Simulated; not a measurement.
# LiVO2: parallel and opposed starts, part 2 of 2

Wanted: the moments of LiVO2 and the energy of each order that was tried.

Plane-wave spin-polarised DFT; first run at LDA; each input names its own settings.

So far, largest site moment (μB): step 2 (order 1, typed as ferro +) 1.06; step 3 (order 2, typed as antiferro q=(1/2,1/2,0) +−) 1.28; step 4 (start 3: antiferro q=(0,0,1/2) +−) 0.874; step 5 (start 4: antiferro q=(1/2,1/2,1/2) +−) 1.03.

### 6. Run 5 (antiferro q=(0,1/2,0) +−)

Level of this step: LDA; plane-wave spin-polarised DFT, collinear, default PAW files, self-consistent single point.

The cell is doubled to 8 atoms to hold this order.

This run holds the same structure in another cell (a 6.059 → 3.030 Å, b 4.284 → 6.059 Å, c 4.953 → 3.918 Å, α 64.4 → 90.0°, β 52.3 → 90.0°, γ 45.0 → 90.0°).

input.yaml

```yaml
crystal:
  lattice:
    - [3.029525, 0.0, 0.0]
    - [0.0, 6.05905, 0.0]
    - [0.0, 0.0, 3.917998]
  atoms:
    - { symbol: Li, position: [0.0, 0.0, 0.0] }
    - { symbol: Li, position: [0.0, 0.5, 0.0] }
    - { symbol: V, position: [0.5, 0.25, 0.5], spin: 2.0 }
    - { symbol: V, position: [0.5, 0.75, 0.5], spin: -2.0 }
    - { symbol: O, position: [0.0, 0.0, 0.5] }
    - { symbol: O, position: [0.0, 0.5, 0.5] }
    - { symbol: O, position: [0.5, 0.25, 0.0] }
    - { symbol: O, position: [0.5, 0.75, 0.0] }
magnetization:
  spin_polarized: true
kpoints:
  mp_grid: { grid: [10, 5, 8] }
hamiltonian:
  xc: lda
scf:
  occupations: { method: fermi_dirac, width: 0.02 }
  lower_state_search: "off"
checkpoint:
  write: ground.run
  compress: false
  write_wavefunctions: false
  write_every: 100000
```

Started as:

```
$ dft run input.yaml --threads 2 --pin off --max-ram 5120MiB --backend cpu --events-out ev --progress --plain --runs-dir out
```

Numbers of over 12 decimals in the logs are rounded to 6 here.

What it wrote:

```text
[...]
Crystal: 8 atoms, lattice volume = 71.919 Å³
Basis set: ecut = 420 eV, 1411 PW (Γ)
Bands: 38, of which v1, the nominal top of the filled ones, is band 28 counted from 1 (27 counted from 0)
Symmetry: 8 space group operations
[...]
k-points: 90 of 400
[...]
Starting moments: Σ|m| = 4 μB on 2 of 8 sites
[...]
Free energy (F): -8352.712839 eV
[...]
Internal energy: -8352.708070 eV  (E = F + TS)
E sigma→0 (E₀):  -8352.710455 eV
Entropy (-TS):   -0.004769 eV (-0.596 meV/atom)
Fermi energy:    10.838760 eV
[...]
[key lines of the parts left out:]
SCF converged after 15 iterations
Magnetization: -0.0000 μB (28.0000 up, 28.0000 down)
```

The job ended after 22 s (2 threads of Arm Neoverse V1, shared host; peak memory 0.59 GiB).

The run ends antiferromagnetic, with moments up to 1.31 μB, 17.8 meV an atom below the first run in free energy.

### 7. Order 6, typed as antiferro q=(0,1/2,1/2) +−

This order needs a doubled cell of 8 atoms.

This run holds the same structure in another cell (c 3.918 → 4.953 Å, α 90.0 → 52.3°).

input.yaml, the sections that differ from step 6:

```yaml
crystal:
  lattice:
    - [3.029525, 0.0, 0.0]
    - [0.0, 6.05905, 0.0]
    - [0.0, 3.029525, 3.917998]
  atoms:
    - { symbol: Li, position: [0.0, 0.0, 0.0] }
    - { symbol: Li, position: [0.0, 0.5, 0.0] }
    - { symbol: V, position: [0.5, 0.0, 0.5], spin: 2.0 }
    - { symbol: V, position: [0.5, 0.5, 0.5], spin: -2.0 }
    - { symbol: O, position: [0.0, 0.75, 0.5] }
    - { symbol: O, position: [0.0, 0.25, 0.5] }
    - { symbol: O, position: [0.5, 0.25, 0.0] }
    - { symbol: O, position: [0.5, 0.75, 0.0] }
kpoints:
  mp_grid: { grid: [10, 8, 8] }
# magnetization, hamiltonian, scf, checkpoint: as in step 6
```

What it wrote:

```text
[...]
Crystal: 8 atoms, lattice volume = 71.919 Å³
Basis set: ecut = 420 eV, 1441 PW (Γ)
Bands: 38, of which v1, the nominal top of the filled ones, is band 28 counted from 1 (27 counted from 0)
Symmetry: 8 space group operations
[...]
k-points: 126 of 640
[...]
Starting moments: Σ|m| = 4 μB on 2 of 8 sites
[...]
k-point 0 ↑: bands = [... 24 lower, 7.9691, 7.9767, 8.5442, 10.6299, 10.6466, 10.8370, 11.4532, 11.5351, ... 6 higher]
  k-point 1 ↑: bands = [... 24 lower, 7.7829, 7.7866, 8.5561, 10.8261, 10.8387, 10.8447, 11.4699, 11.7339, ... 6 higher]
  k-point 2 ↑: bands = [... 24 lower, 7.3893, 7.5260, 8.5849, 10.8425, 11.1070, 11.1075, 11.4616, 12.0481, ... 6 higher]
  k-point 125 ↓: bands = [... 24 lower, 7.1670, 7.2929, 10.1957, 10.4148, 11.0273, 12.0171, 12.0697, 12.1757, ... 6 higher]
[key lines of the parts left out:]
SCF converged after 49 iterations
Magnetization: 0.0000 μB (28.0000 up, 28.0000 down)
Free energy (F): -8352.519907 eV
Fermi energy:    10.818583 eV
```

Wall time 3.5 min (2 threads); peak memory 1.7 GiB; 6.9 min of CPU time.

The run ends antiferromagnetic, with moments up to 0.902 μB, 6.33 meV an atom above the first run in free energy.

### 8. The states side by side

Lowest of the starts tried; no proof of the ground state. Ranking, by row:

| typed order | final state | order kept | energy over the lowest (meV an atom) | energy (meV a magnetic atom) | largest moment (μB) | net moment (μB a cell) | atoms |
| --- | --- | --- | --- | --- | --- | --- | --- |
| antiferro q=(1/2,1/2,0) +- | antiferromagnetic | yes | 0 | 0 | 1.276 | 0 | 8 |
| antiferro q=(0,1/2,0) +- | antiferromagnetic | yes | 14.5 | 58.01 | 1.306 | 0 | 8 |
| antiferro q=(1/2,1/2,1/2) +- | antiferromagnetic | yes | 19.68 | 78.71 | 1.032 | 0 | 8 |
| ferro + | ferromagnetic | yes | 32.29 | 129.2 | 1.06 | 1.411 | 4 |
| antiferro q=(0,1/2,1/2) +- | antiferromagnetic | yes | 38.62 | 154.5 | 0.902 | 0 | 8 |
| antiferro q=(0,0,1/2) +- | antiferromagnetic | yes | 41.21 | 164.8 | 0.874 | 0 | 8 |

### 9. Do the couplings give these energies?

Couplings from a run on the lowest state (constrained moments), for some of the shells:

```
pair  distance (Å)  mean J (meV)  range within the shell (meV)
 V–V          3.03         -11.9                             0
 V–V          3.92          35.5                             0
 V–V          4.28         0.701                             0
 V–V          4.95         0.284                             0
 V–V          5.81         -2.13                             0
 V–V          6.06        -0.224                             0
 V–V          6.77        -0.411                             0
 V–V          7.22         0.106                             0
 V–V          7.84         -4.92                             0
```

With E = −Σ J e·e over ordered pairs, summed pair by pair out to 11.61 Å, the orders cost (meV a magnetic atom):

| typed order | self-consistent | from the couplings |
| --- | --- | --- |
| antiferro q=(1/2,1/2,0) +- | 0.0 | 0.0 |
| antiferro q=(0,1/2,0) +- | 58.0 | 8.9 |
| antiferro q=(1/2,1/2,1/2) +- | 78.7 | 103.0 |
| ferro + | 129.2 | 93.0 |
| antiferro q=(0,1/2,1/2) +- | 154.5 | 185.7 |
| antiferro q=(0,0,1/2) +- | 164.8 | 205.3 |

### 10. Outcome

| Quantity | Value |
| --- | --- |
| lowest state found | antiferromagnetic (typed antiferro q=(1/2,1/2,0) +−) |
| largest site moment in that state | 1.28 μB |
| net moment a cell in that state | 0 μB |
| next state | antiferromagnetic, 58.0 meV a magnetic atom higher |

Of the runs that finished, the antiferromagnetic state from the start «antiferro q=(1/2,1/2,0) +−» lies lowest, with moments up to 1.28 μB, 58 meV a magnetic atom below the next, another antiferromagnetic state. The couplings rank the orders otherwise than the self-consistent runs; why was not tested.

Caveats: The k meshes of the cells are not all equivalent, which blurs small differences. Only free energies at a smearing of 0.02 eV are compared; with states at the Fermi level the differences shift at zero width. Only the starts of this study were tried; further patterns, canted and longer-period orders are not in the ranking. The cell is a computed entry of a database, at its computed volume; whether it is the phase that this substance takes at low temperature was not checked, so the results belong to this structure alone. The program's own search for lower states was off in the run that this rests on.

[Logs and program files are shortened in this print: banners, set-up blocks, solver, clock and traceback lines can be left out without a mark of their own.]

[Logs are printed without paths, hosts, clocks, repeated set-up lines and the standing remarks that a program may print on its own settings, such as how far it seeks lower states.]

[Hosts, paths, dates, database ids (printed as entryN), source tags and the programs' standing remarks are cut or masked in the printed files.]

[Where a cell is said to come from a database of computed structures, the database is the Materials Project.]
